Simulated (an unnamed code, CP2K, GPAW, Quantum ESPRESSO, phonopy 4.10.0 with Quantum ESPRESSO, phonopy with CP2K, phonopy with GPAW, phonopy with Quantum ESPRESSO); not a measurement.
# TlBi2 (P6/mmm): modes at Γ in several programs

Is this structure of TlBi2 (P6/mmm) stable at the zone centre, and do the programs agree?

Program: Quantum ESPRESSO 7.5. Level of theory: DFT LDA, scalar-relativistic, plane waves, PseudoDojo norm-conserving pseudopotentials (first level). Results are calculated unless marked as measured.

### 1. Starting point

Symmetry: P6/mmm, No. 191, hexagonal system. Conventional cell: a = 5.709 Å, b = 5.709 Å, c = 3.394 Å, α = 90.00°, β = 90.00°, γ = 120.00°. Nearest to Tl lie 2 Tl at 3.39 Å and 12 Bi at 3.71 Å. Nearest to Bi lie 5 Bi at 3.30 to 3.39 Å and 6 Tl at 3.71 Å. Farther neighbours are not listed.

### 2. A first look

A cheap run with smearing and empty bands tells whether the crystal has a gap, which sets the smearing width and the k meshes later on.

This step: DFT LDA, scalar-relativistic, plane waves, PAW; PAW set soft_1 (unnamed code).

The input, input.yaml:

```yaml
crystal:
  lattice:
    - [5.7086645, 0.0, 0.0]
    - [-2.85433225, 4.94384848, 0.0]
    - [0.0, 0.0, 3.39375558]
  atoms:
    - { symbol: Tl, position: [0.0, 0.0, 0.0] }
    - { symbol: Bi, position: [0.66666667, 0.33333333, 0.5] }
    - { symbol: Bi, position: [0.33333333, 0.66666667, 0.5] }
kpoints:
  mp_grid: { grid: [6, 6, 6] }
hamiltonian:
  xc: lda
  pseudopotentials: { kind: paw, paw: { folder: soft_1 }, xc_functional: pbe }
scf:
  occupations: { method: gaussian, width: 0.1 }
output:
  forces: true
  stress: true
  eigenvalues: true
```

Run with:

```bash
dft run input.yaml --threads 4 --pin off --max-ram 9216MiB --backend cpu --events-out ev --progress --plain --runs-dir out
```

Numbers of over 12 decimals in the logs are rounded to 6 here.

Output:

```text
Engine: dft, aarch64-unknown-linux-gnu
Pseudopotentials: kind: paw
Pseudopotential: Tl, paw, valence charge 13, recommended cutoff 420 eV (normal), soft_1/Tl.paw
Pseudopotential: Bi, paw, valence charge 15, recommended cutoff 420 eV (normal), soft_1/Bi.paw
Functional definition: SPW92
  exchange = slater_x
  correlation = pw_c
Crystal: 3 atoms, lattice volume = 95.781 Å³
Basis set: ecut = 420 eV, 1883 PW (Γ)
Bands: 26, of which v1, the nominal top of the filled ones, is band 22 counted from 1 (21 counted from 0)
Symmetry: 24 space group operations
Space group: P6/mmm (ITA 191), of the structure as read, at distance tolerance 4.6e-5 Å
k-points: 28 of 216
Non-local potential: Tl, projectors of the file, l = 0: 2, l = 1: 2, l = 2: 2, l = 3: 1
Non-local potential: Bi, projectors of the file, l = 0: 2, l = 1: 2, l = 2: 2, l = 3: 1
[...]
E_core_change = -0.151083  (= ΣΔE_core)
  E_smearing   = -0.011848  (= −TS)
  E_closure    = 0.000000  (closes the sum)
  Σ components = -35323.846301   (vs F -35323.846301, Δ=0.00e0)
--- Forces (eV/Å), atoms counted from 1 ---
  atom   1  Tl     0.00000000    -0.00000000     0.00000000
  atom   2  Bi     0.00000000    -0.00000000     0.00000000
  atom   3  Bi     0.00000000     0.00000000     0.00000000
  max |Σ_I F_I| component: 1.85e-17 eV/Å
--- Stress (GPa, compression-positive) ---
       -2.815407      -0.000000       0.000000
        0.000000      -2.815407       0.000000
        0.000000       0.000000      -3.510844
  P = ⅓ Tr σ = -3.0472 GPa (-30.472 kbar)
--- Band table (eV; the first three rows and the last of 28) ---
  k-point 0: bands = [... 18 lower, 7.1842, 7.1842, 8.4395, 8.4395, 12.4920, 15.5778, 16.7203, 16.7203]
  k-point 1: bands = [... 18 lower, 7.4659, 7.4659, 8.8758, 8.8758, 10.1104, 13.0627, 15.8683, 16.3237]
  k-point 2: bands = [... 18 lower, 7.9282, 8.1540, 8.1540, 9.9333, 10.1139, 10.1139, 12.1296, 14.3817]
  k-point 27: bands = [... 18 lower, 6.6486, 6.7022, 6.7022, 10.8133, 10.8133, 11.5323, 13.4698, 13.4698]
[key lines of the parts left out:]
SCF converged after 7 iterations
Free energy (F): -35323.846301 eV
Fermi energy:    10.412230 eV
```

The job ended after 1 s (4 threads of Arm Neoverse V2, shared host; peak memory 0.38 GiB).

Worked out from the results:

| Property | Result |
| --- | --- |
| pressure | -3.047 GPa |
| volume per atom | 31.93 Å³ |
| gap on the k-mesh | 0 eV |

No gap opens on this mesh, so smearing is kept; the start stands at -3.0 GPa.

### 3. Relaxing the cell, Quantum ESPRESSO LDA

A level has its own equilibrium cell, which is sought here; levels that aren't relaxed below take the first one's cell. Plane waves with PseudoDojo NC potentials: the basis doesn't move with the atoms and converges with the cutoff.

This step: DFT LDA, scalar-relativistic, plane waves, PseudoDojo norm-conserving pseudopotentials (Quantum ESPRESSO 7.5).

The input, relax.py:

```python
import os
import numpy as np
from ase.io import read, write
from ase.calculators.espresso import Espresso, EspressoProfile
from ase.constraints import FixSymmetry
from ase.optimize import BFGS
from ase.filters import FrechetCellFilter

def calculator(label):
    return Espresso(profile=EspressoProfile(command='mpirun -n 4 pw.x -nk 4', pseudo_dir=os.path.abspath('pseudo')), directory=label,
                    pseudopotentials={'Tl': 'Tl.upf', 'Bi': 'Bi.upf'}, kpts=(9, 9, 12),
                    input_data=dict(ecutwfc=73.0, ecutrho=292.0, occupations='smearing', smearing='fd', degauss=0.00735, conv_thr=1e-10,
                                    mixing_beta=0.7, electron_maxstep=200, tprnfor=True, tstress=True, disk_io='none'))

atoms = read('POSCAR')
atoms.set_constraint(FixSymmetry(atoms, symprec=1e-3))
atoms.calc = calculator('relax')
opt = BFGS(FrechetCellFilter(atoms), trajectory='relax.traj')
if not opt.run(fmax=0.002, steps=80):
    raise RuntimeError('relaxation not converged')
print('cell', atoms.cell.cellpar().round(4), 'volume per atom', round(atoms.get_volume() / len(atoms), 4))
```

The input, POSCAR:

```
Tl Bi
 1.0000000000000000
     5.7086645000000003    0.0000000000000000    0.0000000000000000
    -2.8543322500000001    4.9438484799999998    0.0000000000000000
     0.0000000000000000    0.0000000000000000    3.3937555800000001
 Tl  Bi 
   1   2
Direct
  0.0000000000000000  0.0000000000000000  0.0000000000000000
  0.6666666700000000  0.3333333300000000  0.5000000000000000
  0.3333333300000000  0.6666666700000000  0.5000000000000000
```

Run with:

```bash
python relax.py
```

Output:

```text
[clock times left out]
Step          Energy          fmax
BFGS:    0    -6109.438919        0.717462
BFGS:    1    -6109.455184        0.646295
BFGS:    2    -6109.509910        0.117930
BFGS:    3    -6109.510831        0.077324
BFGS:    4    -6109.510964        0.071475
BFGS:    5    -6109.511932        0.003681
BFGS:    6    -6109.511933        0.000109
cell [  5.6021   5.6021   3.2789  90.      90.     120.    ] volume per atom 29.7062
```

The steps of the relaxation:

| step | energy less that of the first step (eV) | volume (Å³) |
| --- | --- | --- |
| 1 | 0.0000 | 95.78 |
| 2 | -0.0163 | 94.92 |
| 3 | -0.0710 | 88.44 |
| 4 | -0.0719 | 89.15 |
| 5 | -0.0720 | 89.14 |
| 6 | -0.0730 | 89.10 |
| 7 | -0.0730 | 89.12 |

| conventional cell, symmetrised | before | after | change |
| --- | --- | --- | --- |
| a (Å) | 5.709 | 5.602 | -1.9 % |
| b (Å) | 5.709 | 5.602 | -1.9 % |
| c (Å) | 3.394 | 3.279 | -3.4 % |
| volume (Å³/atom) | 31.93 | 29.71 | -7.0 % |

The relaxed structure:

```
Tl Bi
1.0
     5.60212    0.00000    0.00000
    -2.80106    4.85158    0.00000
     0.00000    0.00000    3.27894
Tl Bi
1 2
Direct
  0.00000 0.00000 0.00000
  0.66667 0.33333 0.50000
  0.33333 0.66667 0.50000
```

Worked out from the results:

```yaml
volume_per_atom: 29.71 Å³
```

The cutoff is raised for this step, since the stress converges more slowly than the forces and a low one would shrink the cell.

### 4. Displaced cells, Quantum ESPRESSO LDA (own cell)

At the zone centre all cells move alike, so single atoms of the unit cell are moved, by 0.02 Å along the few directions that symmetry leaves unlike.

The input, forces.py:

```python
import os
import numpy as np
from ase.io import read, write
from ase.calculators.espresso import Espresso, EspressoProfile
from glob import glob

def calculator(label):
    return Espresso(profile=EspressoProfile(command='mpirun -n 4 pw.x -nk 4', pseudo_dir=os.path.abspath('pseudo')), directory=label,
                    pseudopotentials={'Tl': 'Tl.upf', 'Bi': 'Bi.upf'}, kpts=(9, 9, 12),
                    input_data=dict(ecutwfc=62.0, ecutrho=248.0, occupations='smearing', smearing='fd', degauss=0.00735, conv_thr=1e-10,
                                    mixing_beta=0.7, electron_maxstep=200, tprnfor=True, tstress=False, disk_io='none'))

forces = []
for name in sorted(glob('POSCAR-*')):
    atoms = read(name, format='vasp')
    atoms.calc = calculator(name.replace('POSCAR', 'disp'))
    forces.append(atoms.get_forces())
    print(name, 'energy', round(atoms.get_potential_energy(), 6), 'eV  largest force', round(float(abs(forces[-1]).max()), 5), 'eV/A', flush=True)
np.save('forces.npy', np.array(forces))
```

The input, POSCAR:

```
Tl Bi
 1.0000000000000000
     5.6021206261746830    0.0000000000000000    0.0000000000000000
    -2.8010603130873410    4.8515787773320627    0.0000000000000000
     0.0000000000000000    0.0000000000000000    3.2789350999999991
 Tl  Bi 
   1   2
Direct
  0.0000000000000000  0.0000000000000000  0.0000000000000000
  0.6666666666666666  0.3333333333333333  0.5000000000000000
  0.3333333333333333  0.6666666666666666  0.5000000000000000
```

The input, displace.py:

```python
import phonopy
from phonopy.interface.calculator import read_crystal_structure, write_supercells_with_displacements

cell, info = read_crystal_structure('POSCAR', interface_mode='vasp')
ph = phonopy.Phonopy(cell, supercell_matrix=[1, 1, 1], primitive_matrix='P')
ph.generate_displacements(distance=0.02)
write_supercells_with_displacements('vasp', ph.supercell, ph.supercells_with_displacements)
ph.save('phonopy_disp.yaml')
print(len(ph.supercells_with_displacements), 'displaced supercells of', len(ph.supercell), 'atoms')
```

Run with:

```bash
python displace.py
python forces.py
```

Output:

```text
POSCAR-001 energy -6109.505778 eV  largest force 0.02825 eV/A
POSCAR-002 energy -6109.505568 eV  largest force 0.05365 eV/A
```

The largest force components lie between 0.028 and 0.054 eV/Å.

### 5. Force constants by phonopy, Quantum ESPRESSO LDA (own cell)

Forces over shifts give the constants, symmetry fills in the rest, and the drift of the forces is removed so that the acoustic modes vanish at Γ.

The input, phonons.py:

```python
import numpy as np
import phonopy

ph = phonopy.load('phonopy_disp.yaml', produce_fc=False, is_nac=False)
f = np.load('forces.npy')
ph.forces = f - f.mean(axis=1, keepdims=True)
ph.produce_force_constants()
ph.symmetrize_force_constants()
ph.run_qpoints([[0, 0, 0]])
print('THz', np.round(ph.qpoints.frequencies[0], 3))
ph.set_irreps([0, 0, 0], degeneracy_tolerance=0.05)
ph.show_irreps()
```

Run with:

```bash
python phonons.py
```

Output:

```text
THz [-0.    -0.     0.     0.823  0.894  1.716  1.716  2.507  2.507]

-------------------------------
  Irreducible representations
-------------------------------
q-point: [0. 0. 0.]
Point group: 6/mmm
Point group at q-point: 6/mmm

Original rotation matrices:

     1         2         3         4         5         6
 --------  --------  --------  --------  --------  --------
  1  0  0  -1  0  0   1 -1  0  -1  1  0   0 -1  0   0  1  0
  0  1  0   0 -1  0   1  0  0  -1  0  0   1 -1  0  -1  1  0
  0  0  1   0  0 -1   0  0  1   0  0 -1   0  0  1   0  0 -1

     7         8         9        10        11        12
 --------  --------  --------  --------  --------  --------
 -1  0  0   1  0  0  -1  1  0   1 -1  0   0  1  0   0 -1  0
  0 -1  0   0  1  0  -1  0  0   1  0  0  -1  1  0   1 -1  0
  0  0  1   0  0 -1   0  0  1   0  0 -1   0  0  1   0  0 -1

    13        14        15        16        17        18
 --------  --------  --------  --------  --------  --------
  0 -1  0   0  1  0  -1  0  0   1  0  0  -1  1  0   1 -1  0
 -1  0  0   1  0  0  -1  1  0   1 -1  0   0  1  0   0 -1  0
  0  0 -1   0  0  1   0  0 -1   0  0  1   0  0 -1   0  0  1

    19        20        21        22        23        24
 --------  --------  --------  --------  --------  --------
  0  1  0   0 -1  0   1  0  0  -1  0  0   1 -1  0  -1  1  0
  1  0  0  -1  0  0   1 -1  0  -1  1  0   0 -1  0   0  1  0
  0  0 -1   0  0  1   0  0 -1   0  0  1   0  0 -1   0  0  1

Transformation matrix:

 1.000 -0.000  0.000
 0.000  1.000  0.000
 0.000  0.000  1.000

Rotation matrices after transformation matrix:

     E         i        C6        S3        C3        S6
 --------  --------  --------  --------  --------  --------
  1  0  0  -1  0  0   1 -1  0  -1  1  0   0 -1  0   0  1  0
  0  1  0   0 -1  0   1  0  0  -1  0  0   1 -1  0  -1  1  0
  0  0  1   0  0 -1   0  0  1   0  0 -1   0  0  1   0  0 -1

    C2        sgh       C3        S6        C6        S3
 --------  --------  --------  --------  --------  --------
 -1  0  0   1  0  0  -1  1  0   1 -1  0   0  1  0   0 -1  0
  0 -1  0   0  1  0  -1  0  0   1  0  0  -1  1  0   1 -1  0
  0  0  1   0  0 -1   0  0  1   0  0 -1   0  0  1   0  0 -1

   C2''       sgv       C2'       sgd      C2''       sgv
 --------  --------  --------  --------  --------  --------
  0 -1  0   0  1  0  -1  0  0   1  0  0  -1  1  0   1 -1  0
 -1  0  0   1  0  0  -1  1  0   1 -1  0   0  1  0   0 -1  0
  0  0 -1   0  0  1   0  0 -1   0  0  1   0  0 -1   0  0  1

    C2'       sgd      C2''       sgv       C2'       sgd
 --------  --------  --------  --------  --------  --------
  0  1  0   0 -1  0   1  0  0  -1  0  0   1 -1  0  -1  1  0
  1  0  0  -1  0  0   1 -1  0  -1  1  0   0 -1  0   0  1  0
  0  0 -1   0  0  1   0  0 -1   0  0  1   0  0 -1   0  0  1

Character table:

  1 (  -0.000): Not found. Try adjusting tolerance value in IRREPS.
    ( 3,   0.0) ( 3, 180.0) ( 2,   0.0) ( 2, 180.0) ( 0,   0.0) ( 0,   0.0)
    ( 1, 180.0) ( 1,   0.0) ( 0,   0.0) ( 0,   0.0) ( 2,   0.0) ( 2, 180.0)
    ( 1, 180.0) ( 1,   0.0) ( 1, 180.0) ( 1,   0.0) ( 1, 180.0) ( 1,   0.0)
    ( 1, 180.0) ( 1,   0.0) ( 1, 180.0) ( 1,   0.0) ( 1, 180.0) ( 1,   0.0)

  4 (   0.823): B1g
    ( 1,   0.0) ( 1,   0.0) ( 1, 180.0) ( 1, 180.0) ( 1,   0.0) ( 1,   0.0)
    ( 1, 180.0) ( 1, 180.0) ( 1,   0.0) ( 1,   0.0) ( 1, 180.0) ( 1, 180.0)
    ( 1, 180.0) ( 1, 180.0) ( 1,   0.0) ( 1,   0.0) ( 1, 180.0) ( 1, 180.0)
    ( 1,   0.0) ( 1,   0.0) ( 1, 180.0) ( 1, 180.0) ( 1,   0.0) ( 1,   0.0)

  5 (   0.894): A2u
    ( 1,   0.0) ( 1, 180.0) ( 1,   0.0) ( 1, 180.0) ( 1,   0.0) ( 1, 180.0)
    ( 1,   0.0) ( 1, 180.0) ( 1,   0.0) ( 1, 180.0) ( 1,   0.0) ( 1, 180.0)
    ( 1, 180.0) ( 1,   0.0) ( 1, 180.0) ( 1,   0.0) ( 1, 180.0) ( 1,   0.0)
    ( 1, 180.0) ( 1,   0.0) ( 1, 180.0) ( 1,   0.0) ( 1, 180.0) ( 1,   0.0)

  6 (   1.716): E1u
    ( 2,   0.0) ( 2, 180.0) ( 1,   0.0) ( 1, 180.0) ( 1, 180.0) ( 1,   0.0)
    ( 2, 180.0) ( 2,   0.0) ( 1, 180.0) ( 1,   0.0) ( 1,   0.0) ( 1, 180.0)
    ( 0,   0.0) ( 0,   0.0) ( 0,   0.0) ( 0,   0.0) ( 0,   0.0) ( 0,   0.0)
    ( 0,   0.0) ( 0,   0.0) ( 0,   0.0) ( 0,   0.0) ( 0,   0.0) ( 0,   0.0)

  8 (   2.507): E2g
    ( 2,   0.0) ( 2,   0.0) ( 1, 180.0) ( 1, 180.0) ( 1, 180.0) ( 1, 180.0)
    ( 2,   0.0) ( 2,   0.0) ( 1, 180.0) ( 1, 180.0) ( 1, 180.0) ( 1, 180.0)
    ( 0,   0.0) ( 0,   0.0) ( 0,   0.0) ( 0,   0.0) ( 0,   0.0) ( 0,   0.0)
    ( 0,   0.0) ( 0,   0.0) ( 0,   0.0) ( 0,   0.0) ( 0,   0.0) ( 0,   0.0)
```

Worked out from the results:

```yaml
highest_optical_zone_centre_mode_no_lo_to_term: 83.61 cm⁻¹
lowest_optical_zone_centre_mode: 27.46 cm⁻¹
```

No LO-TO term; unit eigenvectors of the mass-weighted matrix. The modes at Γ (shares of kinetic energy by element, %):

| mode | frequency (cm⁻¹) | Tl % | Bi % |
| --- | --- | --- | --- |
| 1 | 0.0 | 33 | 67 |
| 2 | 0.0 | 33 | 67 |
| 3 | 0.0 | 33 | 67 |
| 4 | 27.5 | 0 | 100 |
| 5 | 29.8 | 67 | 33 |
| 6 | 57.2 | 67 | 33 |
| 7 | 57.2 | 67 | 33 |
| 8 | 83.6 | 0 | 100 |
| 9 | 83.6 | 0 | 100 |

Displacements in mode 4 (27.5 cm⁻¹), the largest set to 1:
```
Tl1  0.00  0.00  0.00
Bi2  0.00  0.00  1.00
Bi3  0.00  0.00 -1.00
```

Displacements in mode 5 (29.8 cm⁻¹), the largest set to 1:
```
Tl1  0.00  0.00  1.00
Bi2  0.00  0.00 -0.49
Bi3  0.00  0.00 -0.49
```

The lowest optical mode at Γ lies at 27 cm⁻¹.

### 6. Displaced cells, GPAW LDA

Plane waves don't move with the atoms and converge with the cutoff; the PAW setups add fixed atomic parts.

This step: DFT LDA, scalar-relativistic, plane waves, GPAW PAW setups (GPAW 26.7.0).

The input, forces.py:

```python
import os
import numpy as np
from ase.io import read, write
from gpaw import GPAW, PW, FermiDirac
from glob import glob
from ase.parallel import parprint, world

def calculator(label):
    return GPAW(mode=PW(600), xc='LDA', kpts={'size': (9, 9, 12), 'gamma': True}, occupations=FermiDirac(0.1),
                convergence={'forces': 1e-4, 'density': 1e-7}, maxiter=200, txt=label + '.txt')

forces = []
for name in sorted(glob('POSCAR-*')):
    atoms = read(name, format='vasp')
    atoms.calc = calculator(name.replace('POSCAR', 'disp'))
    forces.append(atoms.get_forces())
    parprint(name, 'energy', round(atoms.get_potential_energy(), 6), 'eV  largest force', round(float(abs(forces[-1]).max()), 5), 'eV/A', flush=True)
if world.rank == 0:
    np.save('forces.npy', np.array(forces))
```

POSCAR is that of step 4.

displace.py is that of step 4.

Run with:

```bash
python displace.py
mpirun -n 4 gpaw python forces.py
```

Output:

```text
POSCAR-001 energy -14.107463 eV  largest force 0.02839 eV/A
POSCAR-002 energy -14.107264 eV  largest force 0.05221 eV/A
```

Worked out from the results:

```yaml
net_force_left_over_by_displaced_cell: 0, 0 eV/Å
```

The largest force components lie between 0.028 and 0.052 eV/Å.

(Part 1 of 2 ends here.)

[Host names and launcher messages were left out of these logs when they were recorded.]

[Logs are printed without paths, hosts, clocks, repeated set-up lines and the standing remarks that a program may print on its own settings, such as how far it seeks lower states.]

[Hosts, paths, dates, database ids (printed as entryN), source tags and the programs' standing remarks are cut or masked in the printed files.]
